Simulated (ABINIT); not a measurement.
# Beyond one shot: AlP (P6_3mc), part 3 of 4

Wanted: G0W0 and self-consistent gaps of AlP (P6_3mc), with the cost of the cycles.

ABINIT 10.8.3; LDA and many-body steps on it, plane waves. Known limits of the many-body steps: not at the basis limit; coarse k mesh.

So far. Step 11 (Self-consistent COHSEX, cycle 3): Against the cycle before, the gap moves by +0.034 eV.

## (14) Self-consistent COHSEX, cycle 4

This step: self-consistent COHSEX on LDA, plane waves, norm-conserving pseudopotentials.

File run.abi:

```
acell 3*1.0 Angstrom
rprim 
  3.863482788917 0.000000000021 0.000000000000
  -1.931741394477 3.345874242275 0.000000000000
  0.000000000000 0.000000000000 6.341443150000
ntypat 2
znucl 13 15
natom 4
typat 1 1 2 2
xred 
  0.333333333333 0.666666666667 0.000069000000
  0.666666666667 0.333333333333 0.500069000000
  0.333333333333 0.666666666667 0.374931000000
  0.666666666667 0.333333333333 0.874931000000
pp_dirpath "pseudos"
pseudos "Al.upf, P.upf"
ecut 18
ngkpt 3 3 2
nshiftk 1
shiftk 0 0 0
kptopt 1
chksymbreak 0
istwfk *1
occopt 1
irdwfk 1
optdriver 4
nband 55
gwcalctyp 27
ecutsigx 18
symsigma 0
nkptgw 6
kptgw 
  0.0000000000 0.0000000000 0.0000000000
  0.3333333333 0.0000000000 0.0000000000
  0.3333333333 0.3333333333 0.0000000000
  0.0000000000 0.0000000000 0.5000000000
  0.3333333333 0.0000000000 0.5000000000
  0.3333333333 0.3333333333 0.5000000000
bdgw 
  1 22
  1 22
  1 22
  1 22
  1 22
  1 22
ecuteps 3.2
irdscr 1
irdqps 1
rhoqpmix 0.3
indata_prefix "in"
outdata_prefix "out"
tmpdata_prefix "tmp"
```

Launch:

```sh
$ OMP_NUM_THREADS=1 mpirun -n 4 abinit run.abi > log
```

The log of the run:

```text
.Version 10.8.3 of ABINIT. v10.8.2 released Aug 2026.

 Symmetries : space group P6_3 m c (#186); Bravais hP (primitive hexag.)
[... echo of the input left out ...]
== DATASET  1 ==================================================================
-   mpi_nproc: 4, omp_nthreads: 1 (-1 if OMP is not activated)

--- !DatasetInfo
iteration_state: {dtset: 1, }
dimensions: {natom: 4, nkpt: 6, mband: 55, nsppol: 1, nspinor: 1, nspden: 1, mpw: 2040, }
cutoff_energies: {ecut:  18.0, pawecutdg:  -1.0, }
[...]
.  kptgw no:  4; Maximum DeltaE = (   0.036  -0.000) for band index:  8
.  kptgw no:  5; Maximum DeltaE = (   0.031  -0.000) for band index:  2
.  kptgw no:  6; Maximum DeltaE = (   0.038  -0.000) for band index:  1

== END DATASET(S) ==============================================================
================================================================================

 -outvars: echo values of variables after computation  --------
           etotal      0.0000000000E+00
            nband          55
             nkpt           6
          spgroup         186
 [... the other variables as echoed above ...]

 Calculation completed.
```

The job ended after 16 s (4 MPI ranks of Intel Xeon Platinum 8259CL at 2.50GHz (Skylake/Cascade Lake), shared host; peak memory 0.69 GiB).

Numbers from this step:

| Item | Value |
| --- | --- |
| quasiparticle gap on the mesh | 3.82 eV |
| gap of the density functional on the mesh | 2.102 eV |
| k of the valence top | 0, 0, 0 |
| k of the conduction bottom | 0.3333, 0.3333, 0 |
| least direct quasiparticle gap on the computed points | 4.02 eV |

Against the cycle before, the gap moves by −0.042 eV.

## (15) Screening, 3×3×2 mesh, 55 bands, screening to 87.1 eV

This step: RPA screening on LDA, plane waves, norm-conserving pseudopotentials.

File run.abi:

```
acell 3*1.0 Angstrom
rprim 
  3.863482788917 0.000000000021 0.000000000000
  -1.931741394477 3.345874242275 0.000000000000
  0.000000000000 0.000000000000 6.341443150000
ntypat 2
znucl 13 15
natom 4
typat 1 1 2 2
xred 
  0.333333333333 0.666666666667 0.000069000000
  0.666666666667 0.333333333333 0.500069000000
  0.333333333333 0.666666666667 0.374931000000
  0.666666666667 0.333333333333 0.874931000000
pp_dirpath "pseudos"
pseudos "Al.upf, P.upf"
ecut 18
ngkpt 3 3 2
nshiftk 1
shiftk 0 0 0
kptopt 1
chksymbreak 0
istwfk *1
occopt 1
irdwfk 1
optdriver 3
nband 55
ecuteps 3.2
inclvkb 2
awtr 1
symchi 1
gwcalctyp 27
nfreqre 1
nfreqim 0
mbpt_sciss 1.831 eV
nqptdm 1
qptdm 
  0 0 0
indata_prefix "in"
outdata_prefix "out"
tmpdata_prefix "tmp"
```

The log of the run:

```text
.Version 10.8.3 of ABINIT. v10.8.2 released Aug 2026.

 Symmetries : space group P6_3 m c (#186); Bravais hP (primitive hexag.)
[... echo of the input left out ...]
== DATASET  1 ==================================================================
-   mpi_nproc: 4, omp_nthreads: 1 (-1 if OMP is not activated)

--- !DatasetInfo
iteration_state: {dtset: 1, }
dimensions: {natom: 4, nkpt: 6, mband: 55, nsppol: 1, nspinor: 1, nspden: 1, mpw: 2040, }
cutoff_energies: {ecut:  18.0, pawecutdg:  -1.0, }
[...]
[... chi0 elements left out ...]
 For q-point:  0.000010 0.000020 0.000030
  dielectric constant =   8.7928
  dielectric constant without local fields =   9.8118

  Average fulfillment of the sum rule on Im[epsilon] for q-point    1 :     76.04  [%]
[... wings left out ...]
== END DATASET(S) ==============================================================
================================================================================

 -outvars: echo values of variables after computation  --------
           etotal      0.0000000000E+00
            nband          55
             nkpt           6
          spgroup         186
 [... the other variables as echoed above ...]

 Calculation completed.
```

Run time: 3.8 s. Hardware: 4 MPI ranks; peak memory 0.37 GiB.

This step gave:

- ε∞ with local fields, on this mesh, along the program's q direction: 8.793
- the same without local fields: 9.812
- plasma frequency: 16.41 eV
- plane waves in the screening matrix: 135

This screening uses the functional's bands under a rigid shift, the mean opening of the cycle before.

## (16) Screening, 3×3×2 mesh, 55 bands, screening to 87.1 eV

This step: RPA screening on LDA from quasiparticle energies and orbitals, plane waves, norm-conserving pseudopotentials.

run.abi, as its differences from that of step 15:

```diff
@@ -34,6 +34,10 @@
 nfreqim 0
-mbpt_sciss 1.831 eV
-nqptdm 1
+irdqps 1
+nqptdm 5
 qptdm 
-  0 0 0
+  0.3333333333 0.0000000000 0.0000000000
+  0.3333333333 0.3333333333 0.0000000000
+  0.0000000000 0.0000000000 0.5000000000
+  0.3333333333 0.0000000000 0.5000000000
+  0.3333333333 0.3333333333 0.5000000000
 indata_prefix "in"
```

File mrgscr.stdin:

```
2
merged
q0_SCR
out_SCR
1
```

Launch:

```sh
$ OMP_NUM_THREADS=1 mpirun -n 4 abinit run.abi > log; mrgscr < mrgscr.stdin
```

The log of the run:

```text
.Version 10.8.3 of ABINIT. v10.8.2 released Aug 2026.

 Symmetries : space group P6_3 m c (#186); Bravais hP (primitive hexag.)
[... echo of the input left out ...]
== DATASET  1 ==================================================================
-   mpi_nproc: 4, omp_nthreads: 1 (-1 if OMP is not activated)

--- !DatasetInfo
iteration_state: {dtset: 1, }
dimensions: {natom: 4, nkpt: 6, mband: 55, nsppol: 1, nspinor: 1, nspden: 1, mpw: 2040, }
cutoff_energies: {ecut:  18.0, pawecutdg:  -1.0, }
[...]
q-point number  1        q = ( 0.333333, 0.000000, 0.000000) [r.l.u.]
--------------------------------------------------------------------------------
[... chi0 elements left out ...]
  Average fulfillment of the sum rule on Im[epsilon] for q-point    2 :     87.38  [%]

--------------------------------------------------------------------------------
  q-point number  2        q = ( 0.333333, 0.333333, 0.000000) [r.l.u.]
--------------------------------------------------------------------------------
[... chi0 elements left out ...]
  Average fulfillment of the sum rule on Im[epsilon] for q-point    3 :     83.05  [%]

 [... 3 further q-points ...]
```

The job ended after 3.9 s (4 MPI ranks; peak memory 0.38 GiB; 14 s of CPU time).

This step gave:

* plasma frequency: 16.41 eV
* plane waves in the screening matrix: 135

This screening reads the quasiparticle levels of the cycle before.

## (17) Self-consistent COHSEX, cycle 5

This step: self-consistent COHSEX on LDA, plane waves, norm-conserving pseudopotentials.

run.abi, as its differences from that of step 16:

```diff
@@ -25,14 +25,10 @@
 irdwfk 1
-optdriver 3
+optdriver 4
 nband 55
-ecuteps 3.2
-inclvkb 2
-awtr 1
-symchi 1
 gwcalctyp 27
-nfreqre 1
-nfreqim 0
-irdqps 1
-nqptdm 5
-qptdm 
+ecutsigx 18
+symsigma 0
+nkptgw 6
+kptgw 
+  0.0000000000 0.0000000000 0.0000000000
   0.3333333333 0.0000000000 0.0000000000
@@ -42,2 +38,13 @@
   0.3333333333 0.3333333333 0.5000000000
+bdgw 
+  1 22
+  1 22
+  1 22
+  1 22
+  1 22
+  1 22
+ecuteps 3.2
+irdscr 1
+irdqps 1
+rhoqpmix 0.3
 indata_prefix "in"
```

Launch:

```sh
$ OMP_NUM_THREADS=1 mpirun -n 4 abinit run.abi > log
```

The log of the run:

```text
.Version 10.8.3 of ABINIT. v10.8.2 released Aug 2026.

 Symmetries : space group P6_3 m c (#186); Bravais hP (primitive hexag.)
[... echo of the input left out ...]
== DATASET  1 ==================================================================
-   mpi_nproc: 4, omp_nthreads: 1 (-1 if OMP is not activated)

--- !DatasetInfo
iteration_state: {dtset: 1, }
dimensions: {natom: 4, nkpt: 6, mband: 55, nsppol: 1, nspinor: 1, nspden: 1, mpw: 2040, }
cutoff_energies: {ecut:  18.0, pawecutdg:  -1.0, }
[...]
.  kptgw no:  4; Maximum DeltaE = (   0.025   0.000) for band index:  6
.  kptgw no:  5; Maximum DeltaE = (   0.026   0.000) for band index:  2
.  kptgw no:  6; Maximum DeltaE = (   0.031   0.000) for band index:  1

== END DATASET(S) ==============================================================
================================================================================

 -outvars: echo values of variables after computation  --------
           etotal      0.0000000000E+00
            nband          55
             nkpt           6
          spgroup         186
 [... the other variables as echoed above ...]

 Calculation completed.
```

The job ended after 15 s (4 MPI ranks; peak memory 0.69 GiB; 59 s of CPU time).

Numbers from this step:

* quasiparticle gap on the mesh: 3.776 eV
* gap of the density functional on the mesh: 2.102 eV
* k of the valence top: 0, 0, 0
* k of the conduction bottom: 0.3333, 0.3333, 0
* least direct quasiparticle gap on the computed points: 3.991 eV

Against the cycle before, the gap moves by −0.044 eV.

## (18) Screening, 3×3×2 mesh, 55 bands, screening to 87.1 eV

This step: RPA screening on LDA, plane waves, norm-conserving pseudopotentials.

File run.abi:

```
acell 3*1.0 Angstrom
rprim 
  3.863482788917 0.000000000021 0.000000000000
  -1.931741394477 3.345874242275 0.000000000000
  0.000000000000 0.000000000000 6.341443150000
ntypat 2
znucl 13 15
natom 4
typat 1 1 2 2
xred 
  0.333333333333 0.666666666667 0.000069000000
  0.666666666667 0.333333333333 0.500069000000
  0.333333333333 0.666666666667 0.374931000000
  0.666666666667 0.333333333333 0.874931000000
pp_dirpath "pseudos"
pseudos "Al.upf, P.upf"
ecut 18
ngkpt 3 3 2
nshiftk 1
shiftk 0 0 0
kptopt 1
chksymbreak 0
istwfk *1
occopt 1
irdwfk 1
optdriver 3
nband 55
ecuteps 3.2
inclvkb 2
awtr 1
symchi 1
gwcalctyp 27
nfreqre 1
nfreqim 0
mbpt_sciss 1.801 eV
nqptdm 1
qptdm 
  0 0 0
indata_prefix "in"
outdata_prefix "out"
tmpdata_prefix "tmp"
```

The log of the run:

```text
.Version 10.8.3 of ABINIT. v10.8.2 released Aug 2026.

 Symmetries : space group P6_3 m c (#186); Bravais hP (primitive hexag.)
[... echo of the input left out ...]
== DATASET  1 ==================================================================
-   mpi_nproc: 4, omp_nthreads: 1 (-1 if OMP is not activated)

--- !DatasetInfo
iteration_state: {dtset: 1, }
dimensions: {natom: 4, nkpt: 6, mband: 55, nsppol: 1, nspinor: 1, nspden: 1, mpw: 2040, }
cutoff_energies: {ecut:  18.0, pawecutdg:  -1.0, }
[...]
[... chi0 elements left out ...]
 For q-point:  0.000010 0.000020 0.000030
  dielectric constant =   8.8284
  dielectric constant without local fields =   9.8548

  Average fulfillment of the sum rule on Im[epsilon] for q-point    1 :     75.89  [%]
[... wings left out ...]
== END DATASET(S) ==============================================================
================================================================================

 -outvars: echo values of variables after computation  --------
           etotal      0.0000000000E+00
            nband          55
             nkpt           6
          spgroup         186
 [... the other variables as echoed above ...]

 Calculation completed.
```

Elapsed: 3.6 s, on 4 MPI ranks; peak memory 0.38 GiB.

This step gave:

- ε∞ with local fields, on this mesh, along the program's q direction: 8.828
- the same without local fields: 9.855
- plasma frequency: 16.41 eV
- plane waves in the screening matrix: 135

This screening uses the functional's bands under a rigid shift, the mean opening of the cycle before.

## (19) Screening, 3×3×2 mesh, 55 bands, screening to 87.1 eV

This step: RPA screening on LDA from quasiparticle energies and orbitals, plane waves, norm-conserving pseudopotentials.

run.abi, as its differences from that of step 18:

```diff
@@ -34,6 +34,10 @@
 nfreqim 0
-mbpt_sciss 1.801 eV
-nqptdm 1
+irdqps 1
+nqptdm 5
 qptdm 
-  0 0 0
+  0.3333333333 0.0000000000 0.0000000000
+  0.3333333333 0.3333333333 0.0000000000
+  0.0000000000 0.0000000000 0.5000000000
+  0.3333333333 0.0000000000 0.5000000000
+  0.3333333333 0.3333333333 0.5000000000
 indata_prefix "in"
```

mrgscr.stdin is that of step 16.

Launch:

```sh
$ OMP_NUM_THREADS=1 mpirun -n 4 abinit run.abi > log; mrgscr < mrgscr.stdin
```

The log of the run:

```text
.Version 10.8.3 of ABINIT. v10.8.2 released Aug 2026.

 Symmetries : space group P6_3 m c (#186); Bravais hP (primitive hexag.)
[... echo of the input left out ...]
== DATASET  1 ==================================================================
-   mpi_nproc: 4, omp_nthreads: 1 (-1 if OMP is not activated)

--- !DatasetInfo
iteration_state: {dtset: 1, }
dimensions: {natom: 4, nkpt: 6, mband: 55, nsppol: 1, nspinor: 1, nspden: 1, mpw: 2040, }
cutoff_energies: {ecut:  18.0, pawecutdg:  -1.0, }
[...]
q-point number  1        q = ( 0.333333, 0.000000, 0.000000) [r.l.u.]
--------------------------------------------------------------------------------
[... chi0 elements left out ...]
  Average fulfillment of the sum rule on Im[epsilon] for q-point    2 :     87.33  [%]

--------------------------------------------------------------------------------
  q-point number  2        q = ( 0.333333, 0.333333, 0.000000) [r.l.u.]
--------------------------------------------------------------------------------
[... chi0 elements left out ...]
  Average fulfillment of the sum rule on Im[epsilon] for q-point    3 :     83.00  [%]

 [... 3 further q-points ...]
```

Elapsed: 3.9 s, on 4 MPI ranks; peak memory 0.38 GiB; 15 s of CPU time.

Numbers from this step:

| Quantity | Value |
| --- | --- |
| plasma frequency | 16.41 eV |
| plane waves in the screening matrix | 135 |

This screening reads the quasiparticle levels of the cycle before.

## (20) Self-consistent COHSEX, cycle 6

This step: self-consistent COHSEX on LDA, plane waves, norm-conserving pseudopotentials.

run.abi, as its differences from that of step 19:

```diff
@@ -25,14 +25,10 @@
 irdwfk 1
-optdriver 3
+optdriver 4
 nband 55
-ecuteps 3.2
-inclvkb 2
-awtr 1
-symchi 1
 gwcalctyp 27
-nfreqre 1
-nfreqim 0
-irdqps 1
-nqptdm 5
-qptdm 
+ecutsigx 18
+symsigma 0
+nkptgw 6
+kptgw 
+  0.0000000000 0.0000000000 0.0000000000
   0.3333333333 0.0000000000 0.0000000000
@@ -42,2 +38,13 @@
   0.3333333333 0.3333333333 0.5000000000
+bdgw 
+  1 22
+  1 22
+  1 22
+  1 22
+  1 22
+  1 22
+ecuteps 3.2
+irdscr 1
+irdqps 1
+rhoqpmix 0.3
 indata_prefix "in"
```

Launch:

```sh
$ OMP_NUM_THREADS=1 mpirun -n 4 abinit run.abi > log
```

The log of the run:

```text
.Version 10.8.3 of ABINIT. v10.8.2 released Aug 2026.

 Symmetries : space group P6_3 m c (#186); Bravais hP (primitive hexag.)
[... echo of the input left out ...]
== DATASET  1 ==================================================================
-   mpi_nproc: 4, omp_nthreads: 1 (-1 if OMP is not activated)

--- !DatasetInfo
iteration_state: {dtset: 1, }
dimensions: {natom: 4, nkpt: 6, mband: 55, nsppol: 1, nspinor: 1, nspden: 1, mpw: 2040, }
cutoff_energies: {ecut:  18.0, pawecutdg:  -1.0, }
[...]
.  kptgw no:  4; Maximum DeltaE = (   0.014  -0.000) for band index:  2
.  kptgw no:  5; Maximum DeltaE = (   0.016   0.000) for band index:  2
.  kptgw no:  6; Maximum DeltaE = (   0.018  -0.000) for band index:  2

== END DATASET(S) ==============================================================
================================================================================

 -outvars: echo values of variables after computation  --------
           etotal      0.0000000000E+00
            nband          55
             nkpt           6
          spgroup         186
 [... the other variables as echoed above ...]

 Calculation completed.
```

Wall time 15 s (4 MPI ranks); peak memory 0.69 GiB; 57 s of CPU time.

Numbers from this step:

```yaml
quasiparticle_gap_on_the_mesh: 3.746 eV
gap_of_the_density_functional_on_the_mesh: 2.102 eV
k_of_the_valence_top: 0, 0, 0
k_of_the_conduction_bottom: 0.3333, 0.3333, 0
least_direct_quasiparticle_gap_on_the_computed_points: 3.971 eV
```

Against the cycle before, the gap moves by −0.030 eV.

## (21) Screening, 3×3×2 mesh, 55 bands, screening to 87.1 eV

This step: RPA screening on LDA, plane waves, norm-conserving pseudopotentials.

File run.abi:

```
acell 3*1.0 Angstrom
rprim 
  3.863482788917 0.000000000021 0.000000000000
  -1.931741394477 3.345874242275 0.000000000000
  0.000000000000 0.000000000000 6.341443150000
ntypat 2
znucl 13 15
natom 4
typat 1 1 2 2
xred 
  0.333333333333 0.666666666667 0.000069000000
  0.666666666667 0.333333333333 0.500069000000
  0.333333333333 0.666666666667 0.374931000000
  0.666666666667 0.333333333333 0.874931000000
pp_dirpath "pseudos"
pseudos "Al.upf, P.upf"
ecut 18
ngkpt 3 3 2
nshiftk 1
shiftk 0 0 0
kptopt 1
chksymbreak 0
istwfk *1
occopt 1
irdwfk 1
optdriver 3
nband 55
ecuteps 3.2
inclvkb 2
awtr 1
symchi 1
gwcalctyp 27
nfreqre 1
nfreqim 0
mbpt_sciss 1.779 eV
nqptdm 1
qptdm 
  0 0 0
indata_prefix "in"
outdata_prefix "out"
tmpdata_prefix "tmp"
```

The log of the run:

```text
.Version 10.8.3 of ABINIT. v10.8.2 released Aug 2026.

 Symmetries : space group P6_3 m c (#186); Bravais hP (primitive hexag.)
[... echo of the input left out ...]
== DATASET  1 ==================================================================
-   mpi_nproc: 4, omp_nthreads: 1 (-1 if OMP is not activated)

--- !DatasetInfo
iteration_state: {dtset: 1, }
dimensions: {natom: 4, nkpt: 6, mband: 55, nsppol: 1, nspinor: 1, nspden: 1, mpw: 2040, }
cutoff_energies: {ecut:  18.0, pawecutdg:  -1.0, }
[...]
[... chi0 elements left out ...]
 For q-point:  0.000010 0.000020 0.000030
  dielectric constant =   8.8548
  dielectric constant without local fields =   9.8866

  Average fulfillment of the sum rule on Im[epsilon] for q-point    1 :     75.78  [%]
[... wings left out ...]
== END DATASET(S) ==============================================================
================================================================================

 -outvars: echo values of variables after computation  --------
           etotal      0.0000000000E+00
            nband          55
             nkpt           6
          spgroup         186
 [... the other variables as echoed above ...]

 Calculation completed.
```

Run time: 3.6 s. Hardware: 4 MPI ranks; peak memory 0.38 GiB.

This step gave:

| Property | Result |
| --- | --- |
| ε∞ with local fields, on this mesh, along the program's q direction | 8.855 |
| the same without local fields | 9.887 |
| plasma frequency | 16.41 eV |
| plane waves in the screening matrix | 135 |

This screening uses the functional's bands under a rigid shift, the mean opening of the cycle before.

(Continued in part 4 of 4.)

[Paths, hosts, dates, memory and timing lines, banners, echoed tables and standing remarks are left out of the program output.]

[Logs are printed without paths, hosts, clocks, repeated set-up lines and the standing remarks that a program may print on its own settings, such as how far it seeks lower states.]

[Runs of the session that timed out or met a known fault of the program may be left out.]

[Hosts, paths, dates, database ids (printed as entryN), source tags and the programs' standing remarks are cut or masked in the printed files.]

[G0W0 gaps are taken among the corrected bands and points alone; a level outside them can change the order at an edge.]

[Where the unnamed code stands beside ABINIT at settings called matched, ABINIT's density can come from a denser mesh and the files from another edition; pairs whose starting gaps differed by over 0.03 eV were left out, so agreement reads better than it is.]
